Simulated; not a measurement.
# SiO2 (P3_121):Cu_Si, thermodynamic levels from a 72-atom cell

Charge states of Cu_Si in SiO2 (P3_121), set against the band edges. Model: a cell of 72 host atoms with 1 Si taken out and 1 Cu put in.

Method: place-levels on r2SCAN runs: charge-transition levels and formation energies with image-charge correction and potential alignment at the atomic sites; PAW set soft_1.

### 1. Set-up

The cell holds 72 atoms: 23 Si, 48 O and 1 Cu. Its edges and angles: a = 9.842 Å, b = 9.842 Å, c = 10.833 Å, α = 90.0°, β = 90.0°, γ = 120.0°. It derives from SiO2 (space group P3_121). Nearest the centre at fractional (0.266, 0.266, 0.500): Cu10 at 0.00 Å, O9 at 1.61 Å, O14 at 1.61 Å, O16 at 1.62 Å, O4 at 1.62 Å, Si30 at 3.06 Å, Si38 at 3.06 Å, Si12 at 3.06 Å.

Known beforehand: the electronic dielectric constant, (2.49, 2.49, 2.52), and the static one, (4.64, 4.64, 4.86), computed on the host (DFPT, PBEsol, on the r2SCAN cell), and a cell off the functional's own equilibrium shifts the ionic part.

The cell's shortest repeat is 9.8 Å.

### 2. Charge states

Levels follow from differences of total energies between charge states, each relaxed by itself.

Random displacements of about 0.05 Å break the site symmetry at the start, so that the relaxation can reach a distorted minimum if there is one. Forces are taken at one point at (¼, ¼, ¼). The cell holds 2 electrons more than the neutral one, with a uniform background that keeps it neutral on the whole. The electron count is odd, so at least one spin is unpaired; this run locks the moment at 1 μB.

The sampling was tested on the host first: at the k-points planned (1x1x1 shifted 0.25 0.25 0.25) its energy lies 0.000 eV an atom from the dense-mesh value, under the bound of 0.02 eV set for this test; that bounds the host's error, not the defect's.

One of the inputs; charge, spin and start change from state to state.

File qm2_M1.relax/input.yaml:

```yaml
crystal:
  lattice:
    - [9.84220413, 0.0, 0.0]
    - [-4.92110207, 8.52359881, 0.0]
    - [0.0, 0.0, 10.83306953]
  atoms:
    - { symbol: Si, position: [0.26551436, 0.26551436, 0.0] }
    - { symbol: Si, position: [0.0, 0.23448564, 0.33333333] }
[... 1 atom line left out ...]
    - { symbol: O, position: [0.13451903, 0.2066065, 0.39229212] }
[... 1 atom line left out ...]
    - { symbol: O, position: [0.07208747, 0.36548097, 0.22562545] }
[... 1 atom line left out ...]
    - { symbol: O, position: [0.36548097, 0.07208747, 0.27437455] }
    - { symbol: O, position: [0.42791253, 0.2933935, 0.44104122] }
    - { symbol: Cu, position: [0.26551436, 0.26551436, 0.5], spin: 1.0 }
[... 1 atom line left out ...]
    - { symbol: Si, position: [0.23448564, 0.0, 0.66666667] }
[... 1 atom line left out ...]
    - { symbol: O, position: [0.2933935, 0.42791253, 0.55895878] }
    - { symbol: O, position: [0.07208747, 0.36548097, 0.72562545] }
    - { symbol: O, position: [0.2066065, 0.13451903, 0.60770788] }
    - { symbol: O, position: [0.36548097, 0.07208747, 0.77437455] }
[... 8 atom lines left out ...]
    - { symbol: O, position: [0.36548097, 0.57208747, 0.27437455] }
[... 3 atom lines left out ...]
    - { symbol: Si, position: [0.23448564, 0.5, 0.66666667] }
[... 1 atom line left out ...]
    - { symbol: O, position: [0.2933935, 0.92791253, 0.55895878] }
[... 1 atom line left out ...]
    - { symbol: O, position: [0.2066065, 0.63451903, 0.60770788] }
    - { symbol: O, position: [0.36548097, 0.57208747, 0.77437455] }
[... 2 atom lines left out ...]
    - { symbol: Si, position: [0.5, 0.23448564, 0.33333333] }
[... 3 atom lines left out ...]
    - { symbol: O, position: [0.57208747, 0.36548097, 0.22562545] }
[... 2 atom lines left out ...]
    - { symbol: O, position: [0.92791253, 0.2933935, 0.44104122] }
[... 5 atom lines left out ...]
    - { symbol: O, position: [0.57208747, 0.36548097, 0.72562545] }
[... 20 atom lines left out ...]
    - { symbol: O, position: [0.92791253, 0.7933935, 0.94104122] }
  host:
    repeats: [2, 2, 2]
    atoms:
      - { symbol: Si, position: [0.53102872, 0.53102872, 0.0] }
      - { symbol: Si, position: [0.0, 0.46897128, 0.66666667] }
      # ... 7 more atoms of the perfect host
total_charge: -2
basis:
  ecutwfc: 500
  xc_grid: 2
hamiltonian:
  xc: r2scan
  pseudopotentials: { kind: paw, paw: { folder: soft_1 } }
kpoints:
  mp_grid: { grid: [1, 1, 1], shift: [0.25, 0.25, 0.25] }
magnetization:
  spin_polarized: true
  initial_magnetization: 1
  spin_locking: { lock_magnetization: hard }
scf:
  occupations: { method: fixed }
  max_iter: 60
output:
  forces: true
  charged_corrections:
    epsilon: [2.49, 2.49, 2.52]
    static_epsilon: [4.64, 4.64, 4.86]
    defect_position: [0.265514, 0.265514, 0.5]
relax:
  f_tol: 0.02
  max_steps: 80
  random_displacement: { amplitude: 0.05, seed: 3180 }
checkpoint:
  write: "../qm2_M1.relax.run"
  compress: false
  write_wavefunctions: true
  write_every: 100000
```

Started as:

```console
$ dft run input.yaml --threads 4 --pin off --max-ram 15073MiB --backend cpu --events-out ev --progress --plain --runs-dir out
```

Defect states can disperse in a cell of this size, so the energy is taken again at a 2×2×2 shifted mesh, on the relaxed structure.

The run of this state that the levels use, under r2SCAN:

File qm2_M1.point/input.yaml:

```yaml
crystal:
  checkpoint: "../qm2_M1.relax.run"
  host: checkpoint
total_charge: -2
basis:
  ecutwfc: 500
  xc_grid: 2
hamiltonian:
  xc: r2scan
  pseudopotentials: { kind: paw, paw: { folder: soft_1 } }
kpoints:
  mp_grid: { grid: [2, 2, 2], shift: [0.5, 0.5, 0.5] }
magnetization:
  spin_polarized: true
  initial_magnetization: 1
  spin_locking: { lock_magnetization: hard }
scf:
  occupations: { method: fermi_dirac, width: 0.01 }
  max_iter: 60
output:
  forces: true
  eigenvalues: true
  charged_corrections:
    epsilon: [2.49, 2.49, 2.52]
    static_epsilon: [4.64, 4.64, 4.86]
    defect_position: [0.265514, 0.265514, 0.5]
  eigenstates: { localisation: true }
  populations: true
  efg: {}
  band_densities: [{ bands: [v1, v1] }, { bands: [c1, c1] }]
  write_density: true
  write_potential: true
  volumetric_format: npy
  elf: true
checkpoint:
  read: "../qm2_M1.relax.run"
  write: "../qm2_M1.point.run"
  compress: false
  write_wavefunctions: false
  write_every: 100000
```

Relaxations under r2SCAN at one point at (¼, ¼, ¼); times on 4 threads of Arm Neoverse V2, shared host:

```
charge  moment (μB)  occupations        outcome  steps  largest displacement against the far atoms (Å)     time
    −2            1        fixed      converged     10                                            0.57  7.3 min
    −1            0        fixed  not converged      -                                               -     64 s
    −1            0  fermi-dirac      converged      9                                            0.56  3.3 min
    −1            2        fixed      converged      7                                            0.41  5.4 min
     0            1        fixed      converged     10                                            0.46  7.7 min
     0            3        fixed      converged      6                                            0.30  4.1 min
    +1            0        fixed      converged     12                                            0.34    4 min
    +1            4        fixed      converged      8                                            0.28  5.9 min
    +1            2        fixed      converged     12                                            0.38   11 min
```

Single points under r2SCAN at a 2×2×2 shifted mesh; times on 4 threads of Arm Neoverse V2, shared host:

```
charge  moment (μB)  occupations    outcome     time
    −2            1  fermi-dirac  converged  3.4 min
    −1            0  fermi-dirac  converged  1.7 min
    −1            2  fermi-dirac  converged  3.4 min
     0            1  fermi-dirac  converged  4.2 min
     0            3  fermi-dirac  converged  3.5 min
    +1            0  fermi-dirac  converged    2 min
    +1            4  fermi-dirac  converged  4.1 min
    +1            2  fermi-dirac  converged  9.4 min
```

Distances (Å) from Cu10 to the nearest atoms after relaxation with r2SCAN:

```
charge  moment (μB)      1.      2.      3.      4.       5.       6.
    −2            1  O 1.86  O 1.86  O 1.95  O 1.95  Si 3.10  Si 3.10
    −1            0  O 1.79  O 1.79  O 1.83  O 1.83  Si 3.05  Si 3.05
    −1            2  O 1.82  O 1.82  O 1.84  O 1.84  Si 3.08  Si 3.08
     0            1  O 1.77  O 1.77  O 1.80  O 1.81  Si 3.11  Si 3.12
     0            3  O 1.79  O 1.79  O 1.80  O 1.80  Si 3.10  Si 3.10
    +1            0  O 1.76  O 1.77  O 1.78  O 1.78  Si 3.09  Si 3.09
    +1            4  O 1.79  O 1.79  O 1.80  O 1.80  Si 3.14  Si 3.14
    +1            2  O 1.77  O 1.78  O 1.78  O 1.78  Si 3.11  Si 3.12
```

### 3. Placing the levels, r2SCAN

A charged cell interacts with its images and the background, and its potential has another zero than the host's. place-levels removes the first by a point-charge model, screened by the static dielectric constant since the ions have relaxed around the charge, and the second by comparing potentials at atoms far from the defect.

The host is a run of the defect-free crystal in the same cutoffs, grids and k-points, so that basis and sampling errors cancel in part in the differences. The host is run in a cell of 9 atoms on a matching mesh. Its band edges are searched through the zone by a band path, so the gap is smaller than, or equal to, that on the mesh. Chemical potentials are energies per atom of Si (diamond) and Cu (fcc), run with the same functional and cutoff.

File levels.point.yaml:

```yaml
host:
  run: host.point.run
states: [qm2_M1.point.run, qm1.point.run, qm1_M2.point.run, q0_M1.point.run, q0_M3.point.run, qp1.point.run, qp1_M4.point.run, qp1_M2.point.run]
geometry_from:
  qm2_M1.point.run: qm2_M1.relax.run
  qm1.point.run: qm1.relax_smeared.run
  qm1_M2.point.run: qm1_M2.relax.run
  q0_M1.point.run: q0_M1.relax.run
  q0_M3.point.run: q0_M3.relax.run
  qp1.point.run: qp1.relax.run
  qp1_M4.point.run: qp1_M4.relax.run
  qp1_M2.point.run: qp1_M2.relax.run
  host.point.run: host.relax.run
chemical_potentials:
  Si:
    energy: -639.06578
    dataset: <sha256 of the dataset>
  Cu:
    energy: -6631.253193
    dataset: "<sha256 of the dataset>"
epsilon: [2.49, 2.49, 2.52]
static_epsilon: [4.64, 4.64, 4.86]
vertical:
  - { from: qm2_M1.point.run, to: qm2_M1.point_neutral.run }
  - { from: qm1.point.run, to: qm1.point_neutral.run }
  - { from: qm1_M2.point.run, to: qm1_M2.point_neutral.run }
  - { from: qp1.point.run, to: qp1.point_neutral.run }
  - { from: qp1_M4.point.run, to: qp1_M4.point_neutral.run }
  - { from: qp1_M2.point.run, to: qp1_M2.point_neutral.run }
```

Started as:

```console
$ dft place-levels levels.point.yaml -- --threads 4 --pin off --max-ram 15073MiB
```

Numbers of over 12 decimals in the logs are rounded to 6 here.

Output:

```text
[... repeated set-up lines and file paths are left out, and long positions are rounded to six places ...]
(+1/0) 0.000 eV above the valence edge (-0.050 eV without the band-filling correction), 6.602 eV under the conduction edge
(0/-1) 1.619 eV above the valence edge, 4.983 eV under the conduction edge
(-1/-2) 3.958 eV above the valence edge, 2.644 eV under the conduction edge
formation energy of charge +1: +10.766 eV with the Fermi level at the valence edge
formation energy of charge 0: +10.766 eV with the Fermi level at the valence edge
formation energy of charge -1: +12.385 eV with the Fermi level at the valence edge
formation energy of charge -2: +16.342 eV with the Fermi level at the valence edge
vertical -2 to 0: no energy, since no alignment is typed
  the change from vertical[0].from (qm2_M1.point.run) to vertical[0].to (qm2_M1.point_neutral.run): by its potential at epsilon [2.49, 2.49, 2.52] it stands at 0.253 0.255 0.506, with an rms radius of about 2.7 Å (1.3 1.3 1.9 Å across the planes of the cell's [...]
vertical -1 to 0: no energy, since no alignment is typed
[...]
of vertical[1].to (qm1.point_neutral.run): its displacements don't fall off away from the defect: farther atoms stand 0.092 Å off the host's places. [...]
  of vertical[2].from (qm1_M2.point.run): stability_check_not_made
  of vertical[2].to (qm1_M2.point_neutral.run): stability_check_not_made
  of vertical[3].from (qp1.point.run): its displacements don't fall off away from the defect: farther atoms stand 0.048 Å off the host's places. [...]
  of vertical[3].to (qp1.point_neutral.run): its displacements don't fall off away from the defect: farther atoms stand 0.048 Å off the host's places. [...]
  of vertical[4].from (qp1_M4.point.run): its displacements don't fall off away from the defect: farther atoms stand 0.029 Å off the host's places. [...]
  of vertical[4].to (qp1_M4.point_neutral.run): its displacements don't fall off away from the defect: farther atoms stand 0.029 Å off the host's places. [...]
  of vertical[5].from (qp1_M2.point.run): its displacements don't fall off away from the defect: farther atoms stand 0.041 Å off the host's places. [...]
  of vertical[5].to (qp1_M2.point_neutral.run): its displacements don't fall off away from the defect: farther atoms stand 0.041 Å off the host's places. [...]
```

Elapsed: 0.8 s, on 4 threads of Arm Neoverse V2, shared host.

Levels between the charges placed, in eV above the valence top:

```
        gap (eV)  (+1/0)  (0/−1)  (−1/−2)
r2SCAN      6.60    0.00    1.62     3.96
```

Corrections by state:

```
charge  moment (μB)  image terms and alignment (eV)  band filling (eV)                               ε used  over the lowest of its charge, as the program ranks them, band filling apart (eV)
    +1          4.0                           0.392             -0.050  principal values (4.64, 4.64, 4.86)                                                                              0.000
     0          3.0                           0.000                  -                                    -                                                                              0.000
    −1          2.0                           0.340                  -  principal values (4.64, 4.64, 4.86)                                                                              0.000
    −2          1.0                           1.472                  -  principal values (4.64, 4.64, 4.86)                                                                              0.000
    +1          2.0                           0.384                  -  principal values (4.64, 4.64, 4.86)                                                                              0.179
    +1          0.0                           0.376                  -  principal values (4.64, 4.64, 4.86)                                                                              0.443
     0          1.0                           0.000                  -                                    -                                                                              0.243
    −1          0.0                           0.339                  -  principal values (4.64, 4.64, 4.86)                                                                              0.442
```

The charged structures listed were also run neutral, and place-levels reads from each pair, by the potential or the spins, how wide the charge is by which they differ; that can be the carrier of either run.

```
charge  rms radius (Å)  spread where it is widest against the cell (Å)  wide from (Å)  reading
    +1             2.7                                            1.50           1.48     wide
    −1             2.6                                            1.74           1.88   narrow
    −2             2.7                                            1.95           1.88     wide
```

The neutral runs of these pairs need not share the spin of the lowest neutral state, and very wide values only mean spread over the cell.

From the program's caveats on the states, each cut to its opening words:

- charge +1 (4 μB): it parts from the run at its places by a charge that spreads by about 1.5 Å along one vector (1.5 Å or more is wide), by its potential at epsilon [2.49, 2.49, [...]
- charge +1 (4 μB): a band-filling correction moves a carrier to the host's band edge, which changes its energy by -0.050 eV
- charge +1 (4 μB): its displacements don't fall off away from the defect: farther atoms stand 0.029 Å off the host's places
- charge +1 (4 μB), 0 (3 μB), −1 (2 μB), −2 (1 μB), +1 (2 μB), 0 (1 μB): flagged: stability check not made
- charge 0 (3 μB): its displacements don't fall off away from the defect: farther atoms stand 0.03 Å off the host's places
- charge −1 (2 μB): its alignment with the host at atomic sites is doubtful: the mean over the far sites moves by -0.0588 eV from their farther parts to their nearer, more than [...]
- charge −2 (1 μB): it parts from the run at its places by a charge that spreads by about 1.9 Å along one vector (1.9 Å or more is wide), by its potential at epsilon [2.49, 2.49, [...]
- charge −2 (1 μB): its alignment with the host at atomic sites is doubtful: the mean over the far sites moves by -0.1240 eV from their farther parts to their nearer, more than [...]
- charge +1 (2 μB): its alignment with the host at atomic sites is doubtful: the mean over the far sites moves by +0.0624 eV from their farther parts to their nearer, more than [...]
- charge +1 (2 μB): its displacements don't fall off away from the defect: farther atoms stand 0.041 Å off the host's places
- charge +1: its displacements don't fall off away from the defect: farther atoms stand 0.048 Å off the host's places
- charge 0 (1 μB): its displacements don't fall off away from the defect: farther atoms stand 0.055 Å off the host's places
- charge −1: its alignment with the host at atomic sites is doubtful: the mean over the far sites moves by -0.0834 eV from their farther parts to their nearer, more than [...]
- charge −1: its displacements don't fall off away from the defect: farther atoms stand 0.092 Å off the host's places

Chemical potentials of the elements' reference phases, run alike. Formation energies (elemental references), with the Fermi level at the valence top and at the conduction bottom (gap 6.60 eV):

```
charge  at valence top (eV)  at conduction bottom (eV)  correction included (eV)
    +1                10.77                      17.37                      0.34
     0                10.77                      10.77                      0.00
    −1                12.38                       5.78                      0.34
    −2                16.34                       3.14                      1.47
```

```
Fermi level (eV)  lowest formation energy (eV)
            0.00                         10.77
            0.60                         10.77
            1.20                         10.77
            1.80                         10.59
            2.40                          9.99
            3.00                          9.39
            3.60                          8.78
            4.20                          7.94
            4.80                          6.74
            5.40                          5.54
            6.00                          4.34
            6.60                          3.14
```

### 4. Summary of results

```json
{"gap of the host": "6.60 eV (r2SCAN)", "level (plus 1/0)": "0.00 eV above the valence top (-0.05 eV above the valence top without the band-filling term)", "level (0/minus 1)": "1.62 eV above the valence top", "level (minus 1/minus 2)": "3.96 eV above the valence top", "lowest of the charges placed, just above the valence top (0.02 eV)": "0", "lowest of the charges placed, just below the conduction bottom (0.02 eV)": "−2", "lowest formation energy at mid-gap of the charges run, elemental references": "9.08 eV"}
```

What this shows: Of the charges placed (−2, −1, 0 and +1), the lowest changes at 1.62 eV (0/−1) and 3.96 eV (−1/−2) above the valence top, in a gap of 6.60 eV. Charges below −2 were not placed, so these runs say nothing of levels that involve them. States placed: +1 at 4 μB, 2 μB and 0 μB; 0 at 3 μB and 1 μB; −1 at 2 μB and 0 μB; −2 at 1 μB. Other spin states or structures, where not listed, weren't placed. The program finds carriers beyond a band edge of the host and adds a band-filling term at charge +1 (-0.05 eV); steps to such a charge show no bound level, and a defect level inside a band would be read the same way. Cu is taken at its element; compounds, which aren't counted here, bound the chemical potentials and would shift these formation energies. The program doubts the alignment of potentials for at least one state, a sign that the cell is small. Limits: r2SCAN makes the gap too small and tends to spread out bound carriers; where a gas molecule sets a chemical potential or the host's formation energy, its binding is uncorrected.

[Logs are printed without paths, hosts, clocks, repeated set-up lines and the standing remarks that a program may print on its own settings, such as how far it seeks lower states.]

[Hosts, paths, dates, database ids (printed as entryN), source tags and the programs' standing remarks are cut or masked in the printed files.]

[Where a table of states has a column of steps, it counts the stored structures, which are thinned; the runs took as many ionic steps or more.]

[A defect's name tells the site on which it was built; relaxed atoms can leave that site.]

[For some hosts the program warned that the k-mesh of the response run may be too coarse for force constants and the static dielectric constant; such warnings are not shown here.]
